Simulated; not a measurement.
# Decaying states in the gap of SrZrO3, part 3 of 3

Wanted: the complex bands of SrZrO3 across its gap.

PBE DFT, plane waves, PAW files (the session's first sound run).

So far, gap on the k-mesh (eV): step 2 (band edges, PBE) 3.38; step 3 (complex bands, plane (111), k-mesh 9×9×9, PBE) 3.31; step 5 (complex bands, plane (001), PBE) 3.38; step 8 (PBE norm-conserving, cutoff 1240 eV) 3.38.

## Step 9: Complex bands at another level, cutoff 1240 eV

This step: PBE DFT, plane waves, norm-conserving files; complex bands by layer matching along the plane's normal.

The complex bands at that level, over its own gap, at (0, 0) and (0.5, 0).

Contents of input.yaml:

```yaml
crystal:
  lattice:
    - [5.9362943641, 0.0, 0.0]
    - [2.9681471821, 5.1409817237, 0.0]
    - [0.0, 3.4273211491, 2.4234820258]
  atoms:
    - { symbol: Sr, position: [0.5, 0.0, 0.5] }
    - { symbol: Zr, position: [0.0, 0.0, 0.0] }
    - { symbol: O, position: [0.5, 0.5, 0.5] }
    - { symbol: O, position: [0.0, 0.0, 0.5] }
    - { symbol: O, position: [0.0, 0.5, 0.5] }
kpoints:
  mp_grid: { grid: [9, 9, 9] }
scf:
  occupations: { method: fixed }
hamiltonian:
  xc: pbe
  pseudopotentials: { kind: nc }
output:
  eigenvalues: true
  transmission:
    leads: [[0, 0]]
    kpoints: [[0.0, 0.0], [0.5, 0.0]]
    e_range: [-1.0, 4.28]
    de: 0.09
```

Launch:

```sh
$ dft run input.yaml --threads 2 --pin off --max-ram 4096MiB --backend cpu --events-out ev --progress --plain --runs-dir out
```

Numbers of over 12 decimals in the logs are rounded to 6 here.

Output:

```text
[...]
Crystal: 5 atoms, lattice volume = 73.961 Å³
Basis set: ecut = 1240 eV, 7249 PW (Γ), FFT grids on a1−a2+a3, a2−a3, a3
Bands: 25, of which v1, the nominal top of the filled ones, is band 20 counted from 1 (19 counted from 0)
Symmetry: 48 space group operations
[...]
k-points: 35 of 729
[...]
SCF iter   1: F=—  HF=-3710.484428 eV  |F-HF|=—  |Δ(HF+E_count)|=         —  Δρ=4.95e-2  dr2=1.26e0  ethr=3.10e-3  ⟨swp⟩=5.5  Hψ=3846  notcnv=0  defer=76
[...]
SCF iter   8: F=-3710.205814 eV  HF=-3710.205814 eV  |F-HF|=1.08e-8  |Δ(HF+E_count)|=   1.65e-7  Δρ=1.35e-5  dr2=5.86e-8  ethr=2.50e-10  ⟨swp⟩=11.4  Hψ=5750  notcnv=0
SCF 1 converged in 8 iterations: F = -3710.205814 eV  dr2 = 5.86e-8
transmission: 7 of 14 steps passed
transmission: 14 of 14 steps passed
SCF converged after 8 iterations
Free energy (F): -3710.205814 eV
[...]
Internal energy: -3710.205814 eV  (E = F + TS)
E sigma→0 (E₀):  -3710.205814 eV
Fermi energy:    8.629756 eV
[...]
--- Band table (eV; the first three rows and the last of 35) ---
  k-point 0: bands = [... 16 lower, 7.7152, 8.3317, 8.3317, 8.3317, 11.9434, 11.9434, 11.9434, 13.0168, ... 1 higher]
  k-point 1: bands = [... 16 lower, 7.7999, 7.8160, 7.9979, 7.9979, 12.4436, 12.4660, 12.4660, 13.7139, ... 1 higher]
  k-point 2: bands = [... 16 lower, 6.8057, 7.8197, 7.8197, 8.0818, 13.4335, 13.4335, 13.5671, 14.7824, ... 1 higher]
  k-point 34: bands = [... 16 lower, 7.0573, 7.4304, 7.9875, 8.0537, 13.1629, 14.2357, 14.3681, 15.4276, ... 1 higher]
--- Transmission ---
  basis      : 793 plane waves across, 7 finite elements along
  points     : 2, as listed
[...]
crystal 0  : Zr1Sr1O3, at the sites [0, 0], period 2.4235 Å: whole cells are its period
[...]
channels       : 0.000000e0 a spin
[...]
slowest decay  : 0.3298 /Å at (0.0000, 0.0000)
```

Elapsed: 14 min, on 2 threads of Intel Xeon 6975P-C (Granite Rapids), shared host; peak memory 3 GiB.

Numbers from this step:

```
free energy                                               : -3710.2058 eV
Fermi energy                                              : 8.630 eV
gap on the k-mesh                                         : 3.314 eV
level to which the leads are filled                       : 1.657 eV from the Fermi level
decay constant at the filling level, zone centre          : 0.3298 Å⁻¹
decay constant at the filling level, slowest listed point : 0.3298 Å⁻¹
```

K parallel (0, 0); values up to 1.5 1/Å, a degenerate pair printed once or twice; energies at which all values exceed this have no row. Table of Im kz of the slowest decaying states by energy, zero at the highest filled level on the SCF mesh:

| energy (eV) | decay 1 (Å⁻¹) | decay 2 (Å⁻¹) | decay 3 (Å⁻¹) | decay 4 (Å⁻¹) |
| --- | --- | --- | --- | --- |
| -1.00 | 0.189 | 0.258 | 0.350 | 0.583 |
| -0.73 | 0.163 | 0.400 | 0.589 | 0.771 |
| -0.46 | 0.243 | 0.444 | 0.593 | 0.750 |
| -0.19 | 0.115 | 0.138 | 0.293 | 0.482 |
| -0.01 | 0.182 | 0.214 | 0.320 | 0.505 |
| 0.08 | 0.115 | 0.174 | 0.204 | 0.239 |
| 0.26 | 0.238 | 0.239 | 0.275 | 0.355 |
| 0.53 | 0.276 | 0.309 | 0.331 | 0.388 |
| 0.80 | 0.300 | 0.327 | 0.388 | 0.416 |
| 1.07 | 0.316 | 0.336 | 0.427 | 0.441 |
| 1.34 | 0.326 | 0.338 | 0.455 | 0.461 |
| 1.61 | 0.330 | 0.334 | 0.475 | 0.478 |
| 1.88 | 0.324 | 0.328 | 0.487 | 0.489 |
| 2.15 | 0.308 | 0.321 | 0.450 | 0.498 |
| 2.42 | 0.285 | 0.305 | 0.411 | 0.503 |
| 2.69 | 0.250 | 0.275 | 0.372 | 0.505 |
| 2.96 | 0.199 | 0.220 | 0.337 | 0.503 |
| 3.14 | 0.144 | 0.159 | 0.316 | 0.500 |
| 3.41 | 0.284 | 0.493 | 0.515 | 0.525 |
| 3.68 | 0.247 | 0.481 | 0.482 | 0.513 |
| 3.95 | 0.199 | 0.422 | 0.469 | 0.499 |
| 4.22 | 0.127 | 0.359 | 0.452 | 0.485 |

K parallel (0.5, 0); values up to 1.5 1/Å, a degenerate pair printed once or twice; energies at which all values exceed this have no row. The Im kz of the slowest decaying states by energy, zero at the highest filled level on the SCF mesh:

| energy (eV) | decay 1 (Å⁻¹) | decay 2 (Å⁻¹) | decay 3 (Å⁻¹) | decay 4 (Å⁻¹) |
| --- | --- | --- | --- | --- |
| -1.00 | 0.0288 | 0.151 | 0.463 | 0.616 |
| -0.73 | 0.0816 | 0.112 | 0.511 | 0.634 |
| -0.46 | 0.124 | 0.253 | 0.266 | 0.546 |
| -0.19 | 0.202 | 0.223 | 0.259 | 0.330 |
| -0.01 | 0.111 | 0.257 | 0.280 | 0.309 |
| 0.08 | 0.246 | 0.279 | 0.303 | 0.328 |
| 0.26 | 0.316 | 0.340 | 0.360 | 0.389 |
| 0.53 | 0.357 | 0.384 | 0.397 | 0.455 |
| 0.80 | 0.388 | 0.419 | 0.423 | 0.483 |
| 1.07 | 0.409 | 0.442 | 0.446 | 0.501 |
| 1.34 | 0.421 | 0.456 | 0.467 | 0.513 |
| 1.61 | 0.427 | 0.465 | 0.485 | 0.522 |
| 1.88 | 0.424 | 0.470 | 0.498 | 0.527 |
| 2.15 | 0.414 | 0.472 | 0.509 | 0.529 |
| 2.42 | 0.396 | 0.470 | 0.517 | 0.528 |
| 2.69 | 0.369 | 0.464 | 0.522 | 0.524 |
| 2.96 | 0.330 | 0.455 | 0.518 | 0.524 |
| 3.14 | 0.296 | 0.447 | 0.512 | 0.525 |
| 3.41 | 0.223 | 0.432 | 0.501 | 0.524 |
| 3.68 | 0.0710 | 0.412 | 0.487 | 0.520 |
| 3.95 | 0.386 | 0.468 | 0.489 | 0.515 |
| 4.22 | 0.352 | 0.444 | 0.447 | 0.507 |

At the listed wavevectors the last open channel is at -0.01 eV and the next at +3.32 eV on the grid. At +1.70 eV, the grid energy nearest the filling level (the middle of the gap on the SCF mesh), the slowest state at the listed wavevectors decays with κ = 0.330 Å⁻¹, its amplitude falling by e over 3.0 Å; the first such run, plane (111), gave 0.330 Å⁻¹.

## Step 10: A repeat with changed settings

This step: PBE DFT, plane waves, PAW files; complex bands by layer matching along the plane's normal; changed: output.transmission.e_range = [-0.1, 0.1], output.transmission.de = 0.02.

This run repeats an earlier one, its twin (the complex run, plane (111)), with two settings changed (output.transmission.e_range, output.transmission.de; files written aside). It is meant to test what the energy window and step decide. Where the input is shown as a difference, that is against the step before, not the twin.

input.yaml: that of step 9 with these lines changed.

```diff
@@ -17,3 +17,2 @@
   xc: pbe
-  pseudopotentials: { kind: nc }
 output:
@@ -23,3 +22,3 @@
     kpoints: [[0.0, 0.0], [0.5, 0.0]]
-    e_range: [-1.0, 4.28]
-    de: 0.09
+    e_range: [-0.1, 0.1]
+    de: 0.02
```

Output:

```text
[...]
Crystal: 5 atoms, lattice volume = 73.961 Å³
Basis set: ecut = 420 eV, 1419 PW (Γ), FFT grids on a1−a2+a3, a2−a3, a3
Bands: 25, of which v1, the nominal top of the filled ones, is band 20 counted from 1 (19 counted from 0)
Symmetry: 48 space group operations
[...]
k-points: 35 of 729
[...]
SCF iter   1: F=—  HF=-9439.146560 eV  |F-HF|=—  |Δ(HF+E_count)|=         —  Δρ=1.01e-3  dr2=7.94e-4  ethr=1.77e-3  ⟨swp⟩=5.2  Hψ=3926  notcnv=0  defer=64
[...]
SCF iter   6: F=-9439.149073 eV  HF=-9439.149073 eV  |F-HF|=1.17e-8  |Δ(HF+E_count)|=   2.49e-7  Δρ=3.53e-6  dr2=1.20e-8  ethr=2.50e-10  ⟨swp⟩=9.7  Hψ=3559  notcnv=0
SCF 1 converged in 6 iterations: F = -9439.149073 eV  dr2 = 1.20e-8
[...]
transmission: 6 of 12 steps passed
transmission: 12 of 12 steps passed
SCF converged after 6 iterations
Free energy (F): -9439.149073 eV
[...]
Internal energy: -9439.149073 eV  (E = F + TS)
E sigma→0 (E₀):  -9439.149073 eV
Fermi energy:    8.563484 eV
[...]
--- Band table (eV; the first three rows and the last of 35) ---
  k-point 0: bands = [... 16 lower, 7.6476, 8.2635, 8.2635, 8.2635, 11.8774, 11.8774, 11.8774, 12.9457, ... 1 higher]
  k-point 1: bands = [... 16 lower, 7.7303, 7.7484, 7.9298, 7.9298, 12.3769, 12.3994, 12.3994, 13.6441, ... 1 higher]
  k-point 2: bands = [... 16 lower, 6.7345, 7.7519, 7.7519, 8.0146, 13.3651, 13.3651, 13.4987, 14.7133, ... 1 higher]
  k-point 34: bands = [... 16 lower, 6.9889, 7.3621, 7.9179, 7.9865, 13.0958, 14.1681, 14.2974, 15.3576, ... 1 higher]
--- Transmission ---
  basis      : 265 plane waves across, 6 finite elements along
  points     : 2, as listed
[...]
crystal 0  : Zr1Sr1O3, at the sites [0, 0], period 2.4235 Å: whole cells are its period
[...]
channels       : 0.000000e0 a spin
[...]
slowest decay  : 0.1363 /Å at (0.0000, 0.0000)
```

Run time: 8.9 s. Hardware: 2 threads; peak memory 0.58 GiB.

This step gave:

* free energy: -9439.1491 eV
* Fermi energy: 8.563 eV

K parallel (0, 0); values up to 1.5 1/Å, a degenerate pair printed once or twice; energies at which all values exceed this have no row. The Im kz of the slowest decaying states by energy, zero at the highest filled level on the SCF mesh:

| energy (eV) | decay 1 (Å⁻¹) | decay 2 (Å⁻¹) | decay 3 (Å⁻¹) | decay 4 (Å⁻¹) |
| --- | --- | --- | --- | --- |
| -0.1000 | 0.154 | 0.183 | 0.308 | 0.494 |
| -0.0800 | 0.161 | 0.191 | 0.311 | 0.497 |
| -0.0600 | 0.167 | 0.198 | 0.314 | 0.499 |
| -0.0400 | 0.174 | 0.205 | 0.316 | 0.502 |
| -0.0200 | 0.179 | 0.211 | 0.319 | 0.504 |
| 0.0000 | 0.185 | 0.218 | 0.322 | 0.507 |
| 0.0200 | 0.190 | 0.223 | 0.325 | 0.509 |
| 0.0400 | 0.0504 | 0.0758 | 0.195 | 0.229 |
| 0.0600 | 0.0894 | 0.136 | 0.200 | 0.234 |
| 0.0800 | 0.116 | 0.176 | 0.205 | 0.239 |
| 0.1000 | 0.136 | 0.207 | 0.209 | 0.244 |

K parallel (0, 0). Re kz of states that move upwards against energy, zero at the highest filled level on the SCF mesh:

| energy (eV) | channel 1 (Å⁻¹) | channel 2 = channel 3 (Å⁻¹) |
| --- | --- | --- |
| -0.1000 | 0.997 | 1.10 |
| -0.0800 | 1.02 | 1.12 |
| -0.0600 | 1.05 | 1.13 |
| -0.0400 | 1.08 | 1.15 |
| -0.0200 | 1.11 | 1.18 |
| 0.0000 | 1.15 | 1.20 |
| 0.0200 | 1.21 | 1.24 |
| 0.0400 | - | - |
| 0.0600 | - | - |
| 0.0800 | - | - |
| 0.1000 | - | - |

K parallel (0.5, 0); values up to 1.5 1/Å, a degenerate pair printed once or twice; energies at which all values exceed this have no row. Im kz of the slowest decaying states against energy, zero at the highest filled level on the SCF mesh:

| energy (eV) | decay 1 (Å⁻¹) | decay 2 (Å⁻¹) | decay 3 (Å⁻¹) | decay 4 (Å⁻¹) |
| --- | --- | --- | --- | --- |
| -0.1000 | 0.233 | 0.255 | 0.286 | 0.352 |
| -0.0800 | 0.239 | 0.261 | 0.292 | 0.356 |
| -0.0600 | 0.244 | 0.267 | 0.297 | 0.360 |
| -0.0400 | 0.250 | 0.273 | 0.302 | 0.364 |
| -0.0200 | 0.0849 | 0.255 | 0.278 | 0.307 |
| 0.0000 | 0.135 | 0.260 | 0.284 | 0.311 |
| 0.0200 | 0.171 | 0.265 | 0.289 | 0.316 |
| 0.0400 | 0.200 | 0.270 | 0.294 | 0.320 |
| 0.0600 | 0.225 | 0.275 | 0.299 | 0.324 |
| 0.0800 | 0.247 | 0.280 | 0.303 | 0.328 |
| 0.1000 | 0.267 | 0.284 | 0.308 | 0.332 |

## Step 11: What came out

```yaml
band_gap: 3.28 eV
least_decay_constant_at_mid_gap_normal_to_111: 0.330 Å⁻¹
least_decay_constant_at_mid_gap_normal_to_001: 0.273 Å⁻¹
least_decay_constant_at_mid_gap_normal_to_110: 0.284 Å⁻¹
least_decay_constant_on_a_mesh_normal_to_111: 0.330 Å⁻¹
least_decay_constant_on_a_mesh_normal_to_110: 0.284 Å⁻¹
least_decay_constant_norm_conserving_files: 0.330 Å⁻¹
```

In words: With PBE, the slowest decay at the wavevectors tried is κ = 0.273 Å⁻¹, normal to (001). Through such a film the transmission near mid-gap falls as exp(−2κd), a factor of ten every 4.2 Å. The decay depends on direction: 1.2 times faster normal to (111). A free electron under a barrier of half the gap would need a mass of 0.17 mₑ to decay at this rate. With norm-conserving files the gap goes from 3.28 to 3.28 eV and the decay constant, over the first 2 listed wavevectors, from 0.330 to 0.330 Å⁻¹. A semilocal functional narrows gaps, so real decay constants are likely larger.

[Logs are printed without paths, hosts, clocks, repeated set-up lines and the standing remarks that a program may print on its own settings, such as how far it seeks lower states.]

[Hosts, paths, dates, database ids (printed as entryN), source tags and the programs' standing remarks are cut or masked in the printed files.]
